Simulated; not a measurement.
# Angle-resolved view of bilayer T-MnO2

Aim: the bands that angle-resolved photoemission would see on bilayer T-MnO2, and the vacuum level.

Calculated with an electronic-structure code; DFT, r2SCAN+U, plane-wave PAW, default files, scalar-relativistic.

Report form: the programs' logs are mostly left out.

### 1. The starting structure

It takes space group P-3m1 (No. 164, trigonal). The conventional cell has a = 2.857 Å, b = 2.857 Å, c = 4.601 Å, α = 90.00°, β = 90.00°, γ = 120.00°. Nearest to Mn lie 6 O at 1.90 Å. Nearest to O lie 3 Mn at 1.90 Å. Farther neighbours and most contacts between anions are not listed.

### 2. The crystal that the slab is cut from

The crystal itself, as given and without relaxation, is the reference for what the surface changes.

Input file input.yaml:

```yaml
crystal:
  lattice:
    - [2.8565781804, 0.0, 0.0]
    - [-1.4282890902, 2.4738692722, 0.0]
    - [0.0, 0.0, 4.6013740589]
  atoms:
    - { symbol: Mn, position: [0.0, 0.0, 0.5], spin: 4.0 }
    - { symbol: O, position: [0.3333333333, 0.6666666667, 0.70629257] }
    - { symbol: O, position: [0.6666666667, 0.3333333333, 0.29370743] }
magnetization:
  spin_polarized: true
kpoints:
  mp_grid: { grid: [12, 12, 6] }
scf:
  occupations: { method: fermi_dirac, width: 0.02 }
  n_extra_bands: 12
hamiltonian:
  xc: r2scan
  pseudopotentials: { kind: paw }
  hubbard: [{ species: Mn, l: d, u_eff: 1.9 }]
output:
  forces: true
  stress: true
  efg: { contact_densities: true }
  dos:
    projected: true
    de: 0.05
    e_range: [-30, 12]
    nscf_kmesh: { grid: [18, 18, 10] }
```

Launch:

```bash
dft run input.yaml --threads 4 --pin off --max-ram 8192MiB --backend cpu --events-out ev --progress --plain --runs-dir out
```

Elapsed: 18 s, on 4 threads of Arm Neoverse V2, shared host; peak memory 0.7 GiB.

This step gave:

- free energy: -5040.5551 eV
- Fermi energy: 8.086 eV
- magnetization: 3.000 μB
- absolute magnetization: 3.296 μB
- site moments: 2.711, -0.04999, -0.04999 μB
- symmetry operations: 12
- pressure: 1.765 GPa
- gap on the k-mesh: 2.313 eV
- zero of energy: valence-band maximum
- share of occupied states in no projected shell: 0.0061 of the occupied states in the window

Maxima picked by a test of local sharpness, so broad peaks and shoulders can be missing; peaks within 0.45 eV of a curve's cut are left out. Valence peaks, by row:

```csv
photon energy (eV),binding energy (eV),height (% of the maximum within 13 eV),main shell,its share (%)
21.2,4.197,93.58,O 2p,87.76
21.2,2.247,88.6,O 2p,92.86
21.2,0.8971,100,O 2p,96.1
40.8,18.1,27.85,O 2s,84.22
40.8,4.197,100,O 2p,71.54
40.8,2.247,87.56,O 2p,81.84
40.8,0.8971,93.44,O 2p,89.58
1487,18.1,519.8,O 2s,97.7
1487,4.047,100,Mn 3d,63.85
1487,2.247,68.76,Mn 3d,50.74
1487,1.247,52.89,Mn 3d,43.52
9252,18.1,1525,O 2s,97.38
9252,4.097,100,O 2s,43.82
9252,2.197,80.8,O 2s,48.79
```

The spectra weight each projected shell by its atomic cross section (Dirac–Hartree–Slater) and angular factor, for linear light with the analyser at 0° from the polarisation. Broadening, on top of any smearing of the DOS itself: a Gaussian of 0.6 eV and a Lorentzian of 0.05 eV plus 0.03 times the binding energy (full widths), Fermi edge at 77 K. Curves are cut 10 eV under the photon energy, above any shell that the free atom's threshold puts out of reach, or at the lower edge of the window: 11.2 eV at 21.2 eV, 21.4 eV at 40.8 eV, 21.4 eV at 1486.7 eV and 21.4 eV at 9251.7 eV. Dipole terms alone, which is rough above 3 keV; no background, satellites or final-state effects.

How the area divides among the shells (%):

```csv
shell,21.2 eV,40.8 eV,1486.7 eV,9251.7 eV
Mn 4s,0.1,0.1,2.5,9.7
Mn 3d,9.3,21.1,18.8,1.8
O 2s,0.0,8.6,72.0,87.4
O 2p,90.6,70.2,6.5,0.9
```

This run is spin-polarised, with a net moment of 3.00 μB a cell.

### 3. Relaxation

System of this step: MnO2. The cell holds 6 atoms: 4 O and 2 Mn. Cell: a = 2.857 Å, b = 2.857 Å, c = 21.500 Å, α = 90.0°, β = 90.0°, γ = 120.0°. It derives from MnO2. How the cell was made: sheets cut from a layered crystal; 2 sheets. Regions: L1, 1 atom (1 O); L2, 1 atom (1 Mn); L3, 1 atom (1 O); mid, 1 atom (1 O); rest, 2 atoms (1 Mn and 1 O). Vacuum lies along c.

The cut or typed positions aren't at rest, and spectra shift with geometry, so the relaxation comes first. A dispersion term is on, which sets the spacing of the sheets.

Input file input.yaml:

```yaml
crystal:
  lattice:
    - [2.85657818, 0.0, 0.0]
    - [-1.42828909, 2.473869272, 0.0]
    - [0.0, 0.0, 21.4998326192]
  atoms:
    - { symbol: O, position: [0.333333333, 0.666666667, 0.651160075] }
    - { symbol: Mn, position: [0.0, 0.0, 0.607009532], spin: 4.0 }
    - { symbol: O, position: [0.666666667, 0.333333333, 0.562858989] }
    - { symbol: O, position: [0.333333333, 0.666666667, 0.437141011] }
    - { symbol: Mn, position: [0.0, 0.0, 0.392990468], spin: 4.0 }
    - { symbol: O, position: [0.666666667, 0.333333333, 0.348839925] }
magnetization:
  spin_polarized: true
kpoints:
  mp_grid: { grid: [12, 12, 1] }
scf:
  occupations: { method: fermi_dirac, width: 0.02 }
  n_extra_bands: 8
hamiltonian:
  xc: r2scan
  pseudopotentials: { kind: paw }
  dispersion: d3bj
  hubbard: [{ species: Mn, l: d, u_eff: 1.9 }]
output:
  forces: true
  write_potential: true
  volumetric_format: []
relax:
  f_tol: 0.03
  max_steps: 45
  cell: { fix: [c, alpha, beta] }
```

Run time: 64 s. Hardware: 4 threads; peak memory 1.1 GiB; 4.1 min of CPU time.

The steps of the relaxation:

```csv
step,energy less that of the first step (eV),largest force component (eV/Å),pressure (GPa),volume (Å³)
1,0.0000,0.0367,0.41,151.94
2,-0.0014,0.0313,0.23,152.48
3,-0.0018,0.0118,0.05,152.76
4,-0.0018,0.0028,0.01,152.82
5*,-0.0021,0.0027,0.00,152.82
5*,-0.0021,0.0027,0.00,152.82
```

Relaxation steps marked * repeat the geometry before them on a plane-wave basis chosen anew for their cell, so energy and pressure can jump there.

The run keeps the 12 symmetry operations that it works with, so distortions that break them were not tested.

```csv
cell as run,before,after,change
a (Å),2.857,2.865,+0.3 %
b (Å),2.857,2.865,+0.3 %
```

The atoms that moved most (Å, along periodic axes as changes of fractional coordinates times the final cell, across vacuum about the mean position):

```csv
atom,dx,dy,dz,length
O1,0.000,0.000,-0.036,0.036
O6,0.000,0.000,0.036,0.036
Mn5,0.000,0.000,0.035,0.035
Mn2,0.000,0.000,-0.035,0.035
O4,0.000,0.000,0.032,0.032
O3,0.000,0.000,-0.032,0.032
```

The relaxed structure:

```xyz
6
Lattice="2.8649 0.0000 0.0000 -1.4325 2.4811 0.0000 0.0000 0.0000 21.4998" Properties=species:S:1:pos:R:3
O     0.0000    1.6541   13.9636
Mn    0.0000    0.0000   13.0159
O     1.4325    0.8270   12.0694
O     0.0000    1.6541    9.4304
Mn    0.0000    0.0000    8.4839
O     1.4325    0.8270    7.5363
```

This step gave:

| Property | Result |
| --- | --- |
| free energy | -10081.3728 eV |
| Fermi energy | -0.8055 eV |
| magnetization | 6 μB |
| absolute magnetization | 6.626 μB |
| site moments | -0.05455, 2.721, -0.05517, -0.05517, 2.721, -0.05455 μB |
| pressure | 0.004630 GPa |
| gap on the k-mesh | 2.375 eV |
| ionisation potential, upper face | 8.602 eV |
| upper vacuum level less the lowest empty level (Kohn–Sham affinity) | 6.226 eV |
| ionisation potential, lower face | 8.602 eV |

The relaxation ends with a largest force component of 0.0027 eV/Å.

### 4. Layer-resolved bands, DOS and potential

The main run: bands along the zone's path, each state's share in the top and middle regions, the DOS and the planar potential.

Input file input.yaml:

```yaml
crystal:
  lattice:
    - [2.864916105, 0.0, 0.0]
    - [-1.4324580525, 2.4810901267, 0.0]
    - [0.0, 0.0, 21.4998326192]
  atoms:
    - { symbol: O, position: [0.3333333333, 0.6666666667, 0.6494734652] }
    - { symbol: Mn, position: [0.0, 0.0, 0.6053971747], spin: 4.0 }
    - { symbol: O, position: [0.6666666667, 0.3333333333, 0.561371124] }
    - { symbol: O, position: [0.3333333333, 0.6666666667, 0.438628876] }
    - { symbol: Mn, position: [0.0, 0.0, 0.3946028253], spin: 4.0 }
    - { symbol: O, position: [0.6666666667, 0.3333333333, 0.3505265348] }
magnetization:
  spin_polarized: true
kpoints:
  mp_grid: { grid: [12, 12, 1] }
scf:
  occupations: { method: fermi_dirac, width: 0.02 }
  n_extra_bands: 8
hamiltonian:
  xc: r2scan
  pseudopotentials: { kind: paw }
  hubbard: [{ species: Mn, l: d, u_eff: 1.9 }]
output:
  forces: true
  write_potential: true
  volumetric_format: []
  efg: { contact_densities: true }
  dos:
    projected: true
    de: 0.05
    e_range: [-30, 12]
    method: { smearing: { sigma: 0.12, scheme: gaussian } }
  eigenstates:
    kpoints:
      - [0.33333333, 0.33333333, 0.0]
      - [0.31666667, 0.31666667, 0.0]
      - [0.3, 0.3, 0.0]
      - [0.28333333, 0.28333333, 0.0]
      - [0.26666667, 0.26666667, 0.0]
      - [0.25, 0.25, 0.0]
      # [... 40 more points ...]
      - [0.36666667, 0.26666667, 0.0]
      - [0.35, 0.3, 0.0]
    e_range: [-8.0, 6.0]
    unfold:
      supercell_matrix: [[1, 0, 0], [0, 1, 0], [0, 0, 1]]
      layers: { axis: 3, edges: [0.162792, 0.42442, 0.57558, 0.576045, 0.837208] }
```

Run time: 25 s. Hardware: 4 threads; peak memory 1.1 GiB; 97 s of CPU time.

Numbers from this step:

```yaml
free_energy: -10081.0812 eV
site_moments: -0.05454, 2.721, -0.05517, -0.05517, 2.721, -0.05454 μB
upper_vacuum_level_less_the_lowest_empty_level_kohn_sham_affinity: 6.281 eV
gap_on_the_path: 2.321 eV
```

A(k,E), total, spin up over k along the path and E. Zero: valence-band maximum.

Values in eV⁻¹, 12 rows by 16 columns, each cell a mean:
```
0.0 0.0 0.0 0.0 0.1 0.1 0.1 0.1 0.1 0.1 0.1 0.1 0.1 0.1 0.0 0.0
0.2 0.2 0.2 0.4 1.6 2.9 3.7 3.5 2.1 1.8 1.8 1.8 1.8 1.4 0.3 0.2
3.6 3.7 3.6 3.4 2.3 1.0 0.2 0.4 1.8 1.9 1.9 2.0 2.0 2.5 3.6 3.6
0.1 0.1 0.2 0.2 0.1 0.1 0.1 0.1 0.1 0.3 0.3 0.1 0.1 0.1 0.1 0.1
0.1 0.1 0.1 0.2 0.2 0.2 0.1 0.2 0.2 0.2 0.1 0.1 0.1 0.1 0.1 0.1
0.3 1.3 2.0 2.8 4.3 4.3 4.2 4.1 4.4 3.6 1.7 0.5 0.2 0.2 0.3 0.2
3.6 2.6 3.4 3.1 2.4 3.4 3.5 3.6 3.2 2.9 4.3 4.0 3.6 3.7 3.6 3.7
2.2 2.8 2.4 2.0 1.2 0.2 0.3 0.2 0.4 1.5 1.9 3.3 4.1 3.0 2.4 2.1
5.3 3.3 1.5 0.7 1.2 3.2 3.7 3.6 1.8 0.3 0.3 1.7 2.3 3.6 5.2 5.6
2.4 3.8 3.6 3.4 2.8 0.9 0.3 0.4 2.2 3.7 4.3 4.2 3.9 3.4 2.4 2.2
0.4 0.5 2.4 3.8 2.7 1.4 0.7 0.9 2.1 3.5 3.4 2.1 1.9 2.0 1.4 0.5
3.7 3.5 2.5 2.1 3.2 4.5 5.1 4.9 3.7 2.3 1.5 0.3 0.1 0.2 2.0 3.6
```
Columns: k along the path (Å⁻¹) from 0 to 3.46; rows upwards: E (eV) from -6.51 to 5.16.

A(k,E), total, spin dn over k along the path and E. Zero: valence-band maximum.

Values in eV⁻¹, 12 rows by 16 columns, each cell a mean:
```
3.9 3.8 3.9 4.1 4.4 2.7 2.0 2.2 3.6 3.8 2.8 2.3 2.1 2.3 3.5 3.9
5.1 5.3 5.5 5.3 3.5 1.0 0.5 0.6 2.1 3.3 4.1 3.9 4.0 4.2 5.0 5.1
0.6 0.4 0.3 0.3 1.0 3.2 3.7 3.6 2.2 1.7 1.6 1.8 1.9 1.6 0.7 0.6
0.1 0.1 0.1 0.1 0.1 0.1 0.1 0.1 0.1 0.1 0.1 0.1 0.1 0.1 0.1 0.1
0.0 0.1 0.1 0.1 0.1 0.1 0.1 0.1 0.1 0.1 0.1 0.1 0.1 0.1 0.1 0.0
0.1 0.1 0.4 1.7 1.5 1.1 1.2 1.1 1.2 1.7 0.9 0.2 0.1 0.1 0.1 0.1
0.4 1.8 1.7 0.4 1.8 4.3 4.6 4.6 3.1 1.4 1.3 1.9 1.9 1.8 1.5 0.3
5.3 3.0 2.5 2.8 2.5 0.6 0.2 0.2 1.6 2.0 2.7 3.5 3.8 3.1 3.0 5.3
0.4 1.7 2.8 2.2 0.7 0.2 0.2 0.2 0.4 1.4 1.5 1.7 1.9 2.9 3.1 0.4
4.2 3.4 3.2 3.7 4.3 5.1 5.2 5.2 4.6 4.1 3.7 2.7 2.3 2.0 2.2 4.1
1.5 2.0 1.4 1.1 1.1 0.7 0.5 0.5 1.0 1.4 1.8 1.9 1.6 1.8 2.1 1.6
0.1 0.1 0.1 0.1 0.1 0.1 0.1 0.1 0.1 0.1 0.1 0.2 0.4 0.3 0.1 0.1
```
Columns: k along the path (Å⁻¹) from 0 to 3.46; rows upwards: E (eV) from -6.51 to 5.16.

A(k,E), top over k along the path and E. Zero: valence-band maximum.

Ten even steps from '0' (0.05 eV⁻¹) to '9' (4.14 eV⁻¹), each cell a mean:
```
666665555310001333333333335666
111112343333333334432100001111
766788621113432113567777766667
444433589984247987665555676444
666655433346664342223455544566
000000000000000001221000000000
000000000000000000000000000000
000000000000000000000000000000
000000000000000000000000000000
000000111110001111000000000000
001223567666666677531000000000
431235432479888533464432344445
135442014532223444225655544421
864312442100000121345675433368
236775221000000012112246897642
764211100014542000110134467457
344555556763235775445544433653
555655566556665557876666654445
544466643222222233587533211345
000013443210001234322221244200
443321135677777642000001100234
122222211122222112221000000221
```
Columns: k along the path (Å⁻¹) from 0 to 3.46; rows upwards: E (eV) from -6.51 to 5.16.

A(k,E), middle over k along the path and E. Zero: valence-band maximum.

Values in eV⁻¹, 12 rows by 16 columns, each cell a mean:
```
0.48 0.47 0.50 0.57 0.66 0.46 0.36 0.39 0.57 0.54 0.37 0.27 0.24 0.26 0.43 0.48
0.44 0.49 0.56 0.62 0.69 0.78 0.93 0.89 0.67 0.71 0.73 0.66 0.64 0.58 0.44 0.44
0.73 0.74 0.73 0.73 0.59 0.46 0.28 0.33 0.58 0.54 0.53 0.56 0.58 0.64 0.76 0.73
0.04 0.04 0.04 0.05 0.05 0.04 0.04 0.04 0.04 0.07 0.07 0.04 0.03 0.03 0.04 0.04
0.03 0.03 0.05 0.07 0.08 0.08 0.08 0.08 0.08 0.07 0.05 0.03 0.03 0.03 0.03 0.03
0.09 0.39 0.73 1.46 1.84 1.80 1.99 1.84 1.79 1.68 0.88 0.23 0.08 0.09 0.10 0.08
0.94 1.31 1.57 1.10 1.51 2.91 2.99 3.10 2.32 1.47 1.69 1.77 1.67 1.69 1.48 0.95
2.63 1.73 1.32 1.50 1.32 0.29 0.13 0.14 0.73 1.14 1.50 2.11 2.43 1.73 1.55 2.61
1.07 1.28 1.36 0.86 0.44 0.44 0.40 0.43 0.36 0.52 0.53 0.72 0.81 1.74 2.26 1.14
2.25 2.11 1.90 1.86 1.71 1.55 1.49 1.52 1.66 1.93 2.04 1.95 1.93 1.59 1.41 2.16
0.69 0.86 1.04 1.18 0.87 0.44 0.27 0.31 0.69 1.15 1.40 1.17 1.01 1.12 1.09 0.73
0.83 0.81 0.53 0.42 0.62 0.84 0.92 0.91 0.70 0.44 0.31 0.12 0.17 0.13 0.48 0.82
```
Columns: k along the path (Å⁻¹) from 0 to 3.46; rows upwards: E (eV) from -6.51 to 5.16.

Peaks of A(k,E) at the labelled points: for each region the eleven nearest the zero at most, each over 6 % of that point's highest, and the highest may be left out; weight and spread sum the levels within three half widths or 0.3 eV, so near peaks share levels. Peaks of the spectral function, the first 40 of 96 rows:

```csv
point,weight on,E (eV),A (1/eV),weight near the peak,rms spread of levels (eV)
K,total,-4.48,15.95,7,0.13
K,total,-4.22,7.903,6,0.154
K,total,-3.3,18.9,6,0.055
K,total,-2.1,20.37,8,0.083
K,total,-1.12,11.06,4,0.057
K,total,-1.06,11.03,4,0.057
K,total,2.74,9.783,4,0.082
K,total,2.9,9.927,4,0.082
K,total,3.32,8.043,2,0.024
K,total,3.96,15.9,4,0.009
K,total,4.92,13.42,4,0.036
K,top,-5.96,5.216,1.559,0.036
K,top,-4.48,5.304,2.215,0.125
K,top,-3.3,7.893,2.492,0.054
K,top,-2.1,6.446,2.533,0.082
K,top,-1.12,4.313,1.567,0.057
K,top,-1.06,4.309,1.567,0.057
K,top,2.74,4.016,1.625,0.082
K,top,2.9,4.016,1.625,0.082
K,top,3.32,3.584,0.895,0.024
K,top,3.96,7.395,1.863,0.009
K,top,4.92,5.843,1.743,0.036
K,middle,-4.48,5.286,2.544,0.138
K,middle,-4.22,2.998,2.057,0.154
K,middle,-3.3,3.074,1.004,0.056
K,middle,-2.1,7.417,2.913,0.083
K,middle,-1.12,2.406,0.857,0.057
K,middle,-1.06,2.384,0.857,0.057
K,middle,2.74,1.724,0.739,0.082
K,middle,2.9,1.867,0.739,0.082
K,middle,3.32,0.849,0.203,0.024
K,middle,3.96,1.083,0.267,0.009
K,middle,4.92,1.696,0.504,0.036
Γ,total,-4.34,16.84,5,0.072
Γ,total,-4.02,5.251,1,0
Γ,total,-3.3,16.12,4,0.002
Γ,total,-1.4,8.254,2,0.017
Γ,total,-0.78,25.3,11,0.086
Γ,total,-0.66,25.88,11,0.086
Γ,total,-0.22,5.291,1,0
```

The DOS has structure finer than the step of the table below, so its rows give means over 1 eV, whole bins alone (the curve runs from -21.6 to 7.81 eV). Peaks (eV: height): total -18.0: 11.4, -4.2: 9.49, -3.7: 8.21, 3.3: 8.37; O 2p -4.2: 5.26, -2.2: 5.08, -1.3: 4.95, -0.6: 5.27; Mn 3d -4.2: 3.85, 3.3: 5.98, 3.7: 6.00, 4.9: 4.02; O 2s -18.0: 10.3; Mn 4p* -4.2: 0.0784, -2.2: 0.0894, -1.3: 0.0907, 4.9: 0.0688.

* holds the states left over by the projection beside any projected weight of its own. DOS against E, zero at the valence-band maximum; means over each step; values in states/eV/cell:

```csv
E (eV),total,O 2p,Mn 3d,O 2s,Mn 4p*,Mn 4s
-21,0,0,0,0,0,0
-20,0.359,0.00957,0.00371,0.235,7.6e-4,0.109
-19,1.80,0.0496,0.0358,1.39,0.0125,0.306
-18,5.81,0.0611,0.423,5.21,0.0302,0.0702
-17,0.0297,3.1e-5,7.1e-4,0.0287,1.4e-4,1.1e-5
-16,0,0,0,0,0,0
-15,0,0,0,0,0,0
-14,0,0,0,0,0,0
-13,0,0,0,0,0,0
-12,0,0,0,0,0,0
-11,0,0,0,0,0,0
-10,0,0,0,0,0,0
-9,0,0,0,0,0,0
-8,0,0,0,0,0,0
-7,0.626,0.255,0.346,0.00799,0.00309,0.0134
-6,2.27,0.899,1.31,0.0298,0.0137,0.0134
-5,4.28,2.45,1.68,0.0488,0.0320,0.0664
-4,7.16,4.04,2.85,0.124,0.0622,0.0882
-3,3.56,2.15,1.28,0.0580,0.0361,0.0340
-2,5.00,3.59,1.20,0.0927,0.0627,0.0611
-1,5.58,4.56,0.873,0.0604,0.0771,0.0145
0,1.52,1.31,0.187,0.00814,0.0171,0.00179
1,0,0,0,0,0,0
2,0.231,0.0967,0.116,0.0138,0.00346,3.8e-4
3,5.44,1.86,3.39,0.124,0.0528,0.0129
4,4.32,0.656,3.62,0.00917,0.0221,0.0113
5,3.86,1.22,2.47,0.122,0.0410,0.00344
6,0.153,0.0601,0.0914,2.0e-4,8.3e-4,1.7e-5
7,0,0,0,0,0,0
```

Sums over each group's atoms; a table of it gives point samples, which can step over narrow peaks. Table of DOS of the group by E, zero at the valence-band maximum; 7 of 12 lines; values in states/eV:

```csv
E (eV),layer 2: Mn 3d,other layers: Mn 3d,layer 1: O 2p,other layers: O 2p,layer 3: O 2p,middle: O 2p,layer 2: Mn 4s
-21,0,0,0,0,0,0,0
-20,4.0e-4,4.0e-4,5.2e-4,5.2e-4,4.8e-4,4.8e-4,0.0130
-19,0.0125,0.0125,0.0124,0.0124,0.0124,0.0124,0.159
-18,0.379,0.379,0.0221,0.0221,0.0216,0.0216,0.0142
-17,0,0,0,0,0,0,0
-16,0,0,0,0,0,0,0
-15,0,0,0,0,0,0,0
-14,0,0,0,0,0,0,0
-13,0,0,0,0,0,0,0
-12,0,0,0,0,0,0,0
-11,0,0,0,0,0,0,0
-10,0,0,0,0,0,0,0
-9,0,0,0,0,0,0,0
-8,0,0,0,0,0,0,0
-7,0.163,0.163,0.0611,0.0611,0.0632,0.0632,0.00821
-6,0.680,0.680,0.220,0.220,0.214,0.214,0.00232
-5,0.823,0.823,0.571,0.571,0.618,0.618,0.0371
-4,1.29,1.29,0.966,0.966,0.929,0.929,0.0425
-3,0.460,0.460,0.356,0.356,0.319,0.319,0.0130
-2,0.609,0.609,0.803,0.803,0.831,0.831,0.0348
-1,0.435,0.435,1.05,1.05,1.07,1.07,0.00726
0,0.0621,0.0621,0.118,0.118,0.255,0.255,0.00110
1,0,0,0,0,0,0,0
2,5.3e-4,5.3e-4,2.3e-4,2.3e-4,1.8e-4,1.8e-4,2.3e-6
3,1.61,1.61,0.452,0.452,0.465,0.465,0.00573
4,2.22,2.22,0.162,0.162,0.160,0.160,0.00714
5,1.71,1.71,0.405,0.405,0.419,0.419,0.00268
6,2.0e-4,2.0e-4,7.3e-5,7.3e-5,7.3e-5,7.3e-5,0
```

Simulated valence spectra by photon energy, shown to 13 eV, since a deeper line would dwarf them at some energies; the 100 % can be that line's tail at the edge; this run's widths, added to any smearing of the DOS itself: Gaussian 0.6 eV, Lorentzian 0.05 eV. The intensity by binding energy, zero at the valence-band maximum; values in % of the maximum within 13 eV:

```csv
binding energy (eV),21.2 eV,60 eV,1486.7 eV,5414.7 eV,9251.7 eV
-1.0,0.560,0.477,0.323,0.332,0.321
-0.5,2.40,1.85,1.16,1.03,0.938
0.0,25.5,20.3,10.3,8.13,6.87
0.5,86.4,71.5,34.1,26.5,22.1
1.0,98.4,82.3,47.2,43.4,39.6
1.5,82.4,70.6,47.9,52.2,51.9
2.0,81.7,72.4,57.7,67.6,70.5
2.5,81.1,73.6,59.0,64.1,65.9
3.0,47.8,46.8,44.0,42.8,41.6
3.5,71.8,73.6,78.8,76.1,72.7
4.0,96.8,97.6,99.4,99.6,99.2
4.5,88.7,87.0,82.6,78.1,77.4
5.0,58.8,58.2,57.7,55.4,56.1
5.5,35.9,39.1,45.0,41.7,41.1
6.0,25.8,31.0,39.5,29.5,25.1
6.5,18.7,22.3,29.0,23.6,21.6
7.0,7.05,8.25,10.7,10.2,10.5
7.5,0.875,0.989,1.26,1.32,1.38
8.0,0.261,0.280,0.367,0.454,0.471
8.5,0.180,0.191,0.270,0.378,0.400
9.0,0.137,0.146,0.227,0.354,0.380
9.5,0.110,0.118,0.206,0.352,0.382
10.0,0.0906,0.0991,0.196,0.363,0.399
10.5,0.0764,0.0856,0.195,0.387,0.428
11.0,0.0654,0.0757,0.201,0.422,0.469
11.5,-,0.0687,0.213,0.470,0.525
12.0,-,0.0638,0.233,0.534,0.599
12.5,-,0.0608,0.262,0.619,0.696
```

[end of part 1 of 2]

[Logs are printed without paths, hosts, clocks, repeated set-up lines and the standing remarks that a program may print on its own settings, such as how far it seeks lower states.]

[Hosts, paths, dates, database ids (printed as entryN), source tags and the programs' standing remarks are cut or masked in the printed files.]

[Maps of the electrostatic potential energy from the program leave out the sawtooth potential of an applied field or a dipole correction, so their vacuum need not be flat; work functions include it.]
